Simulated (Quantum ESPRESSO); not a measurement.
**CuS2 (Villamaninite): which magnetic order is lowest**

A self-consistent run ends on one state, which hangs on the start. Several orders of CuS2 (Villamaninite) are started in Quantum ESPRESSO and their energies compared.

Method: LDA with U = 6 eV on Cu d (ortho-atomic projectors); plane waves with GBRV 1.5 LDA potentials, no spin-orbit coupling, in Quantum ESPRESSO 7.5.

## Step 1: Set-up

It takes space group Pa-3 (No. 205, cubic). Conventional cell: a = 5.789 Å, b = 5.789 Å, c = 5.789 Å, α = 90.00°, β = 90.00°, γ = 90.00°. Nearest to Cu lie 6 S at 2.45 Å. Nearest to S lie 1 S at 2.03 Å and 3 Cu at 2.45 Å. Farther neighbours and most contacts between anions are not listed.

The cell comes from the Crystallography Open Database.

## Step 2: Run 1 (ferro ++++)

The signs are those of the starting moments on the seeded atoms, the atoms that are given a moment.

Input file pw.in:

```
&CONTROL
  calculation = 'scf'
  prefix = 'pwscf'
  outdir = './tmp'
  pseudo_dir = './pseudo'
  disk_io = 'nowf'
/
&SYSTEM
  ibrav = 0
  celldm(1) = 8
  nat = 12
  ntyp = 2
  ecutwfc = 40
  ecutrho = 280
  nbnd = 81
  occupations = 'smearing'
  smearing = 'fd'
  degauss = 0.00367493
  nspin = 2
  starting_magnetization(1) = 0.0526
  starting_magnetization(2) = 0
/
&ELECTRONS
  conv_thr = 2.4d-08
  electron_maxstep = 150
  mixing_beta = 0.3
/
ATOMIC_SPECIES
Cu     63.5460 cu_lda_v1.2.uspp.F.UPF
S      32.0600 s_lda_v1.4.uspp.F.UPF
CELL_PARAMETERS alat
   1.3674766885089    0.0000000000000    0.0000000000000
   0.0000000000000    1.3674766885089    0.0000000000000
   0.0000000000000    0.0000000000000    1.3674766885089
ATOMIC_POSITIONS crystal
Cu      0.0000000000    0.0000000000    0.0000000000
Cu      0.5000000000    0.0000000000    0.5000000000
Cu      0.5000000000    0.5000000000    0.0000000000
Cu      0.0000000000    0.5000000000    0.5000000000
S       0.3987800000    0.3987800000    0.3987800000
S       0.1012200000    0.6012200000    0.8987800000
S       0.8987800000    0.1012200000    0.6012200000
S       0.6012200000    0.8987800000    0.1012200000
S       0.6012200000    0.6012200000    0.6012200000
S       0.8987800000    0.3987800000    0.1012200000
S       0.1012200000    0.8987800000    0.3987800000
S       0.3987800000    0.1012200000    0.8987800000
K_POINTS automatic
4 4 4 0 0 0
HUBBARD {ortho-atomic}
U Cu-3d 6.0000
```

Run with:

```bash
> OMP_NUM_THREADS=1 mpirun -n 4 pw.x -nk 4 -in pw.in > pw.out
```

Output:

```text
Program PWSCF v.7.5 starts

     Message from routine setup:
     using ibrav=0 with symmetry is DISCOURAGED, use correct ibrav instead

     K-points division:     npool     =       4
     Subspace diagonalization in iterative solution of the eigenvalue problem:

     G-vector sticks info
     --------------------
     sticks:   dense  smooth     PW     G-vecs:    dense   smooth      PW
     Sum        2669    1533    437               103383    44713    7075

     Using Slab Decomposition

     bravais-lattice index     =            0
     lattice parameter (alat)  =       8.0000  a.u.
     unit-cell volume          =    1309.2716 (a.u.)^3
     number of atoms/cell      =           12
     number of atomic types    =            2
     number of electrons       =       124.00
     number of Kohn-Sham states=           81
     kinetic-energy cutoff     =      40.0000  Ry
     charge density cutoff     =     280.0000  Ry
     scf convergence threshold =      2.4E-08
     mixing beta               =       0.3000
     number of iterations used =            8  plain     mixing
     Exchange-correlation=  SLA  PZ   NOGX NOGC
                           (   1   1   0   0   0   0   0)
     Hubbard projectors: ortho-atomic
     Hubbard parameters of DFT+U (Dudarev formulation) in eV:
     U(Cu-3d) =  6.0000

     Internal variables: lda_plus_u =T, lda_plus_u_kind = 0

     Internal variables: orbital_resolved =F, hub_pot_fix =F, apply_U = F

     celldm(1)=   8.000000  celldm(2)=   0.000000  celldm(3)=   0.000000
     celldm(4)=   0.000000  celldm(5)=   0.000000  celldm(6)=   0.000000

     crystal axes: (cart. coord. in units of alat)
               a(1) = (   1.367477   0.000000   0.000000 )
               a(2) = (   0.000000   1.367477   0.000000 )
               a(3) = (   0.000000   0.000000   1.367477 )

     reciprocal axes: (cart. coord. in units 2 pi/alat)
               b(1) = (  0.731274  0.000000  0.000000 )
               b(2) = (  0.000000  0.731274  0.000000 )
               b(3) = (  0.000000  0.000000  0.731274 )

     PseudoPot. # 1 for Cu read from file:
     cu_lda_v1.2.uspp.F.UPF
     Pseudo is Ultrasoft + core correction, Zval = 19.0
     Generated by new atomic code, or converted to UPF format
     Using radial grid of  867 points,  6 beta functions with:
                l(1) =   0
                l(2) =   0
                l(3) =   1
                l(4) =   1
                l(5) =   2
                l(6) =   2
     Q(r) pseudized with  8 coefficients,  rinner =    1.150   1.150   1.150
                                                       1.150   1.150

     PseudoPot. # 2 for S  read from file:
     s_lda_v1.4.uspp.F.UPF
     Pseudo is Ultrasoft + core correction, Zval =  6.0
     Generated by new atomic code, or converted to UPF format
     Using radial grid of  907 points,  6 beta functions with:
                l(1) =   0
                l(2) =   0
                l(3) =   1
                l(4) =   1
                l(5) =   2
                l(6) =   2
     Q(r) pseudized with  8 coefficients,  rinner =    1.300   1.300   1.300
                                                       1.300   1.300

     atomic species   valence    mass     pseudopotential
     Cu               19.00    63.54600     Cu( 1.00)
     S                 6.00    32.06000     S ( 1.00)

     Starting magnetic structure
     atomic species   magnetization
     Cu              0.053
     S               0.000

     24 Sym. Ops., with inversion, found (18 have fractional translation)

   Cartesian axes

     site n.     atom                  positions (alat units)
         1        Cu     tau(   1) = (   0.0000000   0.0000000   0.0000000  )
         2        Cu     tau(   2) = (   0.6837383   0.0000000   0.6837383  )
         3        Cu     tau(   3) = (   0.6837383   0.6837383   0.0000000  )
         4        Cu     tau(   4) = (   0.0000000   0.6837383   0.6837383  )
         5        S      tau(   5) = (   0.5453224   0.5453224   0.5453224  )
         6        S      tau(   6) = (   0.1384160   0.8221543   1.2290607  )
         7        S      tau(   7) = (   1.2290607   0.1384160   0.8221543  )
         8        S      tau(   8) = (   0.8221543   1.2290607   0.1384160  )
         9        S      tau(   9) = (   0.8221543   0.8221543   0.8221543  )
        10        S      tau(  10) = (   1.2290607   0.5453224   0.1384160  )
        11        S      tau(  11) = (   0.1384160   1.2290607   0.5453224  )
        12        S      tau(  12) = (   0.5453224   0.1384160   1.2290607  )

     number of k points=    11  Fermi-Dirac smearing, width (Ry)=  0.0037
                       cart. coord. in units 2pi/alat
        k(    1) = (   0.0000000   0.0000000   0.0000000), wk =   0.0156250
        k(    2) = (   0.0000000   0.0000000   0.1828185), wk =   0.0937500
        k(    3) = (   0.0000000   0.0000000  -0.3656369), wk =   0.0468750
        k(    4) = (   0.0000000   0.1828185   0.1828185), wk =   0.1875000
        k(    5) = (   0.0000000   0.1828185  -0.3656369), wk =   0.0937500
        [... 6 further k-points ...]

     Dense  grid:   103383 G-vectors     FFT dimensions: (  60,  60,  60)

     Smooth grid:    44713 G-vectors     FFT dimensions: (  48,  48,  48)

     Generating pointlists ...
     new r_m :   0.2390 (alat units)  1.9120 (a.u.) for type    1
     new r_m :   0.1978 (alat units)  1.5823 (a.u.) for type    2

     Initial potential from superposition of free atoms

     starting charge     119.9997, renormalised to     124.0000

     STARTING HUBBARD OCCUPATIONS:

     =================== HUBBARD OCCUPATIONS ===================
     ------------------------ ATOM    1 ------------------------
     Tr[ns(  1)] (up, down, total) =   5.00000  3.00000  8.00000
     Atomic magnetic moment for atom   1 =   2.00000
     [... lines left out ...]
     ------------------------ ATOM    2 ------------------------
     Tr[ns(  2)] (up, down, total) =   5.00000  3.00000  8.00000
     Atomic magnetic moment for atom   2 =   2.00000
     [... lines left out ...]
     ------------------------ ATOM    3 ------------------------
     Tr[ns(  3)] (up, down, total) =   5.00000  3.00000  8.00000
     Atomic magnetic moment for atom   3 =   2.00000
     [... lines left out ...]
     ------------------------ ATOM    4 ------------------------
     Tr[ns(  4)] (up, down, total) =   5.00000  3.00000  8.00000
     Atomic magnetic moment for atom   4 =   2.00000
     [... lines left out ...]
     Number of occupied Hubbard levels =   32.0000

     Atomic wfc used for Hubbard projectors are orthogonalized

     Starting wfcs are   84 randomized atomic wfcs

     Self-consistent Calculation

     iteration #  1     ecut=    40.00 Ry     beta= 0.30
     Davidson diagonalization with overlap
     ethr =  1.00E-02,  avg # of iterations =  5.7

     =================== HUBBARD OCCUPATIONS ===================
     ------------------------ ATOM    1 ------------------------
     Tr[ns(  1)] (up, down, total) =   4.87726  4.27969  9.15695
     Atomic magnetic moment for atom   1 =   0.59757
     [... lines left out ...]
     ------------------------ ATOM    2 ------------------------
     Tr[ns(  2)] (up, down, total) =   4.87726  4.27969  9.15695
     Atomic magnetic moment for atom   2 =   0.59757
     [... lines left out ...]
     ------------------------ ATOM    3 ------------------------
     Tr[ns(  3)] (up, down, total) =   4.87726  4.27969  9.15695
     Atomic magnetic moment for atom   3 =   0.59757
     [... lines left out ...]
     ------------------------ ATOM    4 ------------------------
     Tr[ns(  4)] (up, down, total) =   4.87726  4.27969  9.15695
     Atomic magnetic moment for atom   4 =   0.59757
     [... lines left out ...]
     Number of occupied Hubbard levels =   36.6278

     total energy              =   -1806.11180073 Ry
     estimated scf accuracy    <       1.45202446 Ry

     total magnetization       =     3.47 Bohr mag/cell
     absolute magnetization    =     3.99 Bohr mag/cell

     iteration #  2     ecut=    40.00 Ry     beta= 0.30
     Davidson diagonalization with overlap
     ethr =  1.17E-03,  avg # of iterations =  2.7

     total energy              =   -1806.56616004 Ry
     estimated scf accuracy    <       0.91867002 Ry

     total magnetization       =     1.01 Bohr mag/cell
     absolute magnetization    =     1.19 Bohr mag/cell

     iteration #  3     ecut=    40.00 Ry     beta= 0.30
     Davidson diagonalization with overlap
     ethr =  7.41E-04,  avg # of iterations =  1.9

     total energy              =   -1806.56864902 Ry
     estimated scf accuracy    <       0.25715085 Ry

     total magnetization       =     1.31 Bohr mag/cell
     absolute magnetization    =     1.43 Bohr mag/cell

     [... further iterations left out ...]

     iteration # 15     ecut=    40.00 Ry     beta= 0.30
     Davidson diagonalization with overlap
     ethr =  9.43E-09,  avg # of iterations =  2.4

     total energy              =   -1806.64193000 Ry
     estimated scf accuracy    <       0.00000029 Ry

     total magnetization       =     0.00 Bohr mag/cell
     absolute magnetization    =     0.00 Bohr mag/cell

     iteration # 16     ecut=    40.00 Ry     beta= 0.30
     Davidson diagonalization with overlap
     ethr =  2.37E-10,  avg # of iterations =  8.0

     total energy              =   -1806.64193056 Ry
     estimated scf accuracy    <       0.00000005 Ry

     total magnetization       =     0.00 Bohr mag/cell
     absolute magnetization    =     0.00 Bohr mag/cell

     iteration # 17     ecut=    40.00 Ry     beta= 0.30
     Davidson diagonalization with overlap
     ethr =  4.21E-11,  avg # of iterations =  4.0

     total energy              =   -1806.64193059 Ry
     estimated scf accuracy    <       0.00000004 Ry

     total magnetization       =     0.00 Bohr mag/cell
     absolute magnetization    =     0.00 Bohr mag/cell

     iteration # 18     ecut=    40.00 Ry     beta= 0.30
     Davidson diagonalization with overlap
     ethr =  2.93E-11,  avg # of iterations =  2.0

     Magnetic moment per site  (integrated on atomic sphere of radius R)
     atom   1 (R=0.239)  charge= 17.6204  magn= -0.0000
     atom   2 (R=0.239)  charge= 17.6204  magn= -0.0000
     atom   3 (R=0.239)  charge= 17.6204  magn= -0.0000
     atom   4 (R=0.239)  charge= 17.6204  magn= -0.0000
     atom   5 (R=0.198)  charge=  2.9513  magn=  0.0000
     atom   6 (R=0.198)  charge=  2.9513  magn=  0.0000
     atom   7 (R=0.198)  charge=  2.9513  magn=  0.0000
     atom   8 (R=0.198)  charge=  2.9513  magn=  0.0000
     atom   9 (R=0.198)  charge=  2.9513  magn=  0.0000
     atom  10 (R=0.198)  charge=  2.9513  magn=  0.0000
     atom  11 (R=0.198)  charge=  2.9513  magn=  0.0000
     atom  12 (R=0.198)  charge=  2.9513  magn=  0.0000

     End of self-consistent calculation

     =================== HUBBARD OCCUPATIONS ===================
     ------------------------ ATOM    1 ------------------------
     Tr[ns(  1)] (up, down, total) =   4.77595  4.77595  9.55190
     Atomic magnetic moment for atom   1 =  -0.00001
     [... lines left out ...]
     ------------------------ ATOM    2 ------------------------
     Tr[ns(  2)] (up, down, total) =   4.77595  4.77595  9.55190
     Atomic magnetic moment for atom   2 =  -0.00001
     [... lines left out ...]
     ------------------------ ATOM    3 ------------------------
     Tr[ns(  3)] (up, down, total) =   4.77595  4.77595  9.55190
     Atomic magnetic moment for atom   3 =  -0.00001
     [... lines left out ...]
     ------------------------ ATOM    4 ------------------------
     Tr[ns(  4)] (up, down, total) =   4.77595  4.77595  9.55190
     Atomic magnetic moment for atom   4 =  -0.00001
     [... lines left out ...]
     Number of occupied Hubbard levels =   38.2076

     [... lines left out ...]
     the Fermi energy is     8.9785 ev

!    total energy              =   -1806.64193059 Ry
     estimated scf accuracy    <          7.8E-09 Ry
     smearing contrib. (-TS)   =      -0.00339268 Ry
     internal energy E=F+TS    =   -1806.63853791 Ry

     The total energy is F=E-TS. E is the sum of the following terms:
     one-electron contribution =   -1494.23614660 Ry
     hartree contribution      =     806.26209348 Ry
     xc contribution           =    -220.72889559 Ry
     ewald contribution        =    -898.31099448 Ry
     Hubbard energy            =       0.37540528 Ry

     total magnetization       =     0.00 Bohr mag/cell
     absolute magnetization    =     0.00 Bohr mag/cell

     convergence has been achieved in  18 iterations

=------------------------------------------------------------------------------=
   JOB DONE.
=------------------------------------------------------------------------------=
```

It took 79 s on 4 MPI ranks of AMD EPYC 9R14 (Zen 4), shared host; peak memory 1 GiB.

The spin moment in the atom's sphere vanishes on all atoms.

Numbers from this step:

```
smearing term TS       : 0.04616 eV
magnetization          : 0 μB
absolute magnetization : 0 μB
final state            : non-magnetic
```

(Part 1 of 2 ends here.)

[Logs and program files are shortened in this print: banners, set-up blocks, solver, clock and traceback lines can be left out without a mark of their own.]

[Logs are printed without paths, hosts, clocks, repeated set-up lines and the standing remarks that a program may print on its own settings, such as how far it seeks lower states.]

[Hosts, paths, dates, database ids (printed as entryN), source tags and the programs' standing remarks are cut or masked in the printed files.]

[Where a cell is said to come from a database of computed structures, the database is the Materials Project.]
